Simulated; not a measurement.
# Charge state +1 of K_B in BP (F-43m), part 2 of 2

Aim: the structure, spin and electronic states of K_B in BP (F-43m) with charge +1. The model is a cell of 54 host atoms with 1 B taken out and 1 K put in.

Plane-wave PAW DFT, r2SCAN; relaxation and single points of a defect supercell at fixed charge in a uniform background.

So far: The structure; Relaxing the atoms, r2SCAN.

## (3) Single point on the relaxed structure

Level of this step: plane-wave PAW DFT, r2SCAN; single point of a charged defect supercell on the structure relaxed with r2SCAN; PAW set soft_1.

This run also reports how far each state near the gap is spread, and the spin density at the nuclei.

File qp1_M1.point/input.yaml:

```yaml
crystal:
  checkpoint: "../qp1_M1.relax.run"
  host: checkpoint
total_charge: 1
basis:
  ecutwfc: 500
  xc_grid: 2
hamiltonian:
  xc: r2scan
  pseudopotentials: { kind: paw, paw: { folder: soft_1 } }
kpoints:
  mp_grid: { grid: [2, 2, 2], shift: [0.5, 0.5, 0.5] }
magnetization:
  spin_polarized: true
  initial_magnetization: 1
  spin_locking: { lock_magnetization: hard }
scf:
  occupations: { method: fixed }
  max_iter: 80
output:
  forces: true
  eigenvalues: true
  charged_corrections:
    epsilon: 9.31
    static_epsilon: 9.42
    defect_position: [0.666667, 0.333333, 0.666667]
  eigenstates: { localisation: true }
  populations: true
  efg: {}
checkpoint:
  read: "../qp1_M1.relax.run"
  write: "../qp1_M1.point.run"
  compress: false
  write_wavefunctions: false
  write_every: 100000
```

Command:

```
$ dft run input.yaml --threads 4 --pin off --max-ram 7536MiB --backend cpu --events-out ev --progress --plain --runs-dir out
```

Numbers of over 12 decimals in the logs are rounded to 6 here.

The program printed:

```text
[...]
crystal.checkpoint: the structure is that of <dir>, a `relax` run, at its step 13: its result, under r2scan at a charge of 1 e; 54 atoms read, 0 with a starting moment; crystal.structure_sha256 for this input is
[...]
Crystal: 54 atoms, lattice volume = 630.129 Å³
Basis set: ecut = 500 eV, 16049 PW (Γ), exchange–correlation on 144×144×144 points (8 copies of the dense FFT grid, shifted against one another)
Bands: 165, of which v1, the nominal top of the filled ones, is band 111 counted from 1 (110 counted from 0)
Symmetry: 1 space group operations
[...]
k-points: 4 of 8 (time reversal used)
[...]
Stability of the state it starts from, as read at its close in the collinear treatment: not read, because the mixer in use, unlike msr1, does not test its closes by its own steps (another_mixer); its run was given moments
Starting moments: Σ|m| = 1 μB on 54 of 54 sites; this step starts from the density that it was given
[...]
SCF iter   1: F=—  HF=-26137.451309 eV  |F-HF|=—  |Δ(HF+E_count)|=         —  Δρ=2.30e-7 (↑2.28e-7 ↓2.30e-7)  dr2=1.42e-9  dr2_τ=7.61e-12  dr2_m=1.73e-12  M=1.000 μB ∫|m|=1.088 μB  β_m=1.20  ethr=2.04e-12  ⟨swp⟩=3.1  Hψ=3094  notcnv=0
[...]
SCF iter   2: F=-26137.451309 eV  HF=-26137.451309 eV  |F-HF|=1.82e-11  |Δ(HF+E_count)|=  8.37e-11  Δρ=1.74e-7 (↑1.74e-7 ↓1.71e-7)  dr2=8.18e-10  dr2_τ=4.15e-12  dr2_m=2.85e-13  M=1.000 μB ∫|m|=1.088 μB  ethr=1.00e-12  ⟨swp⟩=1.8  Hψ=1358  notcnv=0
SCF 1 converged in 2 iterations: F = -26137.451309 eV  dr2 = 8.18e-10
[...]
this state was not tested for a lower state beside it, because the mixer in use, unlike msr1, does not test its closes by its own steps (another_mixer; see scf.mixing.algorithm and scf.lower_state_search)
SCF converged after 2 iterations
Magnetization: 1.0000 μB (111.0000 up, 110.0000 down)
Absolute magnetization: 1.0905 μB (∫|ρ↑−ρ↓|, with the PAW one-centre terms)
[...]
Per-site moments (μB) at R_I (Å): [(-0.000460402, 0.807828), (0.011437, 0.797594), (0.00035716, 0.808553), [... 51 left out ...]
Free energy (F): -26137.451309 eV
[...]
Internal energy: -26137.451309 eV  (E = F + TS)
E sigma→0 (E₀):  -26137.451309 eV
Fermi energy:    9.897768 (↑ 9.897768, ↓ 9.819501) eV
[...]
--- Forces (eV/Å), atoms counted from 1 ---
  atom   1  B      0.00062289     0.00097127     0.00034928
  atom   2  P     -0.01538474     0.00516845     0.00925606
  [... 2 atoms left out ...]
  atom   5  B     -0.00108494     0.00028324    -0.00115898
  [... 3 atoms left out ...]
  atom   9  B     -0.00399335     0.00249995     0.00672048
  [... 1 atom left out ...]
  atom  11  B      0.00293728    -0.00234218    -0.00176270
  [... 10 atoms left out ...]
  atom  22  P      0.00077571    -0.00012850     0.00403195
  [... 1 atom left out ...]
  atom  24  P      0.00054742     0.00303946    -0.00580341
  [... 3 atoms left out ...]
  atom  28  P     -0.00511111    -0.00148533     0.00788311
  [... 8 atoms left out ...]
  atom  37  B     -0.00274041    -0.00207441     0.00363849
  [... 2 atoms left out ...]
  atom  40  P      0.01406153    -0.00175738    -0.00735126
  [... 2 atoms left out ...]
  atom  43  B      0.00200963     0.00289644    -0.00202741
  [... 3 atoms left out ...]
  atom  47  K     -0.00504909     0.00079374     0.00117216
  [... 7 atoms left out ...]
  max |Σ_I F_I| component: 3.06e-3 eV/Å
--- PAW observables at the nuclei: V_zz in 10²¹ V/m², potentials from the cell's mean, atoms counted from 1 ---
  [... 8 lines on atoms farther from the defect left out ...]
  atom   5  B  V_zz =    -0.130896   η = 0.4709   by run symmetry: allowed
            electrostatic potential = -326.322928 V   contact ρ = 485.135340 e/Å³   contact ρ_s (e/Å³): all electrons +0.022804, valence +0.034560
  [... 6 lines on atoms farther from the defect left out ...]
  atom   9  B  V_zz =    -0.130671   η = 0.5527   by run symmetry: allowed
[...]
atom  11  B  V_zz =    -0.167091   η = 0.8700   by run symmetry: allowed
[...]
atom  22  P  V_zz =    -1.042744   η = 0.8394   by run symmetry: allowed
[...]
atom  24  P  V_zz =    +1.678987   η = 0.5827   by run symmetry: allowed
[...]
atom  28  P  V_zz =    +1.825989   η = 0.5830   by run symmetry: allowed
[...]
atom  37  B  V_zz =    -0.336014   η = 0.9949   by run symmetry: allowed
[...]
atom  40  P  V_zz =    -5.579844   η = 0.0455   by run symmetry: allowed
[...]
atom  43  B  V_zz =    -0.337689   η = 0.9223   by run symmetry: allowed
[...]
atom  47  K  V_zz =    -2.745206   η = 0.2043   by run symmetry: allowed
[...]
--- Charged-cell corrections in eV (Makov–Payne, q = +1.000 e, ε = 9.310 of the electrons, 9.420 with the ions) ---
[...]
E_corr1          = +0.260537  (monopole, q²α_M/2εL)
  F Makov-Payne    = n/a  (the rows are of the electrons' constant alone; dft place-levels tells what screens the charge)
[...]
--- Band table (eV; the first three rows and the last of 8) ---
[...]
[... further k-points left out ...]
--- Löwdin populations: 54 sites ---
  site symbol       q [e]    m [muB]
     0      B      3.6290    -0.0009
     1      P      4.2330     0.0139
  [... 2 atoms left out ...]
     4      B      3.6361     0.0158
  [... 3 atoms left out ...]
     8      B      3.6371     0.0176
  [... 1 atom left out ...]
    10      B      3.6478     0.0122
  [... 10 atoms left out ...]
    21      P      4.4924     0.1487
  [... 1 atom left out ...]
    23      P      4.4740     0.1276
  [... 3 atoms left out ...]
    27      P      4.4710     0.1055
  [... 8 atoms left out ...]
    36      B      3.6354     0.0063
  [... 2 atoms left out ...]
    39      P      4.6780     0.2199
  [... 2 atoms left out ...]
    42      B      3.6508     0.0301
  [... 3 atoms left out ...]
    46      K      8.1414     0.0083
  [... 7 atoms left out ...]
  spilling = 0.009162 (of n_electrons = 221.000000)
```

Run time: 53 s. Hardware: 4 threads of Arm Neoverse V1, shared host; peak memory 3 GiB.

From eigenstates.tsv, first k-point; energies on the run's zero. The participation number counts the atoms that a state is spread over, of 54; bands count from 0.

```csv
spin,band,energy (eV),occupation,participation,largest share on,share
down,104,8.134,1.00,44.7,B29,0.04
down,105,8.287,1.00,42.9,B43,0.04
down,106,8.298,1.00,40.0,P40,0.07
down,107,8.761,1.00,43.8,P40,0.04
down,108,8.879,1.00,46.1,P48,0.03
down,109,9.819,1.00,13.6,P22,0.22
down,110,10.157,0.00,13.9,P40,0.22
down,111,10.270,0.00,19.3,P24,0.13
down,112,11.352,0.00,48.3,P28,0.03
down,113,11.353,0.00,50.2,P4,0.03
down,114,11.470,0.00,48.0,P14,0.04
up,105,8.216,1.00,45.6,P40,0.04
up,106,8.257,1.00,43.1,B53,0.04
up,107,8.700,1.00,42.3,P40,0.05
up,108,8.847,1.00,45.4,P48,0.03
up,109,9.547,1.00,14.0,P22,0.22
up,110,9.865,1.00,17.9,P40,0.17
up,111,10.112,0.00,19.4,P28,0.13
up,112,11.331,0.00,50.2,P4,0.03
up,113,11.337,0.00,48.1,B39,0.03
up,114,11.439,0.00,48.4,P14,0.04
up,115,11.662,0.00,44.4,P48,0.04
```

Under r2SCAN at the first k-point of a 2×2×2 shifted mesh, the highest filled state is spin up, spread over 18 of 54 atoms, and the lowest empty one, 0.25 eV above it, is spin up, spread over 19 of 54 atoms.

Valence electrons by atom (Löwdin), nearest atoms first, with the excess over far atoms of the same element, which can also hold differences between inequivalent host sites (the log counts sites from 0):

| atom | distance from the centre (Å) | electrons | excess |
| --- | --- | --- | --- |
| K47 | 0.62 | 8.141 | - |
| P40 | 2.10 | 4.678 | 0.419 |
| P24 | 2.59 | 4.474 | 0.215 |
| P28 | 2.59 | 4.471 | 0.212 |
| P22 | 2.73 | 4.492 | 0.233 |
| B11 | 3.20 | 3.648 | 0.018 |
| B5 | 3.20 | 3.636 | 0.007 |
| B9 | 3.20 | 3.637 | 0.008 |

The largest moments in the atoms' spheres: P40 0.07, P22 0.05, P24 0.04, P28 0.03, K47 0.03, B9 0.01 μB.

Contact couplings A = (2/3) μ0 ge μB gN μN ρs / (2S h), for each element's most abundant magnetic isotope:

| atom | isotope | distance from the centre (Å) | contact spin density (e/Å³) | A (MHz) |
| --- | --- | --- | --- | --- |
| P22 | 31P | 2.73 | 0.710 | 190.7 |
| P40 | 31P | 2.10 | 0.530 | 142.3 |
| P24 | 31P | 2.59 | 0.373 | 100.0 |
| P28 | 31P | 2.59 | 0.289 | 77.5 |
| P32 | 31P | 4.94 | 0.243 | 65.3 |
| P34 | 31P | 4.93 | 0.171 | 46.0 |
| P20 | 31P | 4.94 | 0.167 | 44.9 |
| P4 | 31P | 4.88 | 0.0983 | 26.4 |
| P36 | 31P | 3.76 | 0.0816 | 21.9 |
| P26 | 31P | 3.77 | 0.0758 | 20.3 |

From the caveats of place-levels on the r2SCAN run of this state at a 2×2×2 shifted mesh, each cut to its opening words:

- charge +1 (1 μB): it parts from the run at its places by a charge that spreads by about 1.7 Å along one vector (1.4 Å or more is wide), by its potential at epsilon 9.31, taken [...]
- charge +1 (1 μB): its alignment with the host at atomic sites is doubtful: the mean over the far sites moves by -0.1440 eV from their farther parts to their nearer, more than [...]
- charge +1 (1 μB): the far atoms show a dipole or second moment of the defect's charge, for which the correction takes or leaves out 0.29 eV: further moments aren't read, and the [...]
- charge +1 (1 μB): flagged: stability check not made

## (4) Results

| Item | Value |
| --- | --- |
| charge | +1 |
| total moment | 1.00 μB, locked in the input |
| energy gained in the first finished relaxation of this state as set up | 14.45 eV, from the randomly displaced start |
| largest displacement from the ideal sites | 0.77 Å |
| neighbours of K47 | P 2.50, P 2.52, P 2.53, P 2.72, B 2.73, B 2.81, B 2.81 Å |
| move of K47 off its site | 0.62 Å |
| highest filled state at the first k-point | spin up, spread over 18 of 54 atoms |
| lowest empty state at the first k-point | 0.25 eV above it, spin up, spread over 19 of 54 atoms |

In words: At charge +1 the cell relaxes by 14.45 eV from its start (a figure that depends in part on that start) in its first finished relaxation; after the last one (r2SCAN) atoms stand up to 0.77 Å from the ideal sites; at the first k-point the highest filled state is spread over 18 of 54 atoms and the lowest empty one lies 0.25 eV above it. place-levels (r2SCAN) holds charge +1 at 1 μB (lowest) and 3 μB (0.29 eV over the lowest), and puts (+1/0) at 0.48 eV above the valence top, with a gap of 1.41 eV. The energy fell by 14.448 eV from the randomly displaced start; against the sites as typed, P22 ends farthest off, by 0.77 Å, once the mean shift is taken out. K47 ends 0.62 Å from where it was put, so the defect's name tells the start alone. Against a neutral run at the same places, place-levels reads the difference in charge as wide (1.67 Å where it is widest against the cell, wide from 1.36 Å); the carrier so read can be that of either run. Under r2SCAN the spin or a carrier reads as spread out; as far as it is, those hyperfine couplings shrink as the cell grows and aren't those of a centre alone. Keep in mind: r2SCAN makes the gap too small and tends to spread out bound carriers.

[Logs are printed without paths, hosts, clocks, repeated set-up lines and the standing remarks that a program may print on its own settings, such as how far it seeks lower states.]

[Hosts, paths, dates, database ids (printed as entryN), source tags and the programs' standing remarks are cut or masked in the printed files.]

[A defect's name tells the site on which it was built; relaxed atoms can leave that site.]

[For some hosts the program warned that the k-mesh of the response run may be too coarse for force constants and the static dielectric constant; such warnings are not shown here.]
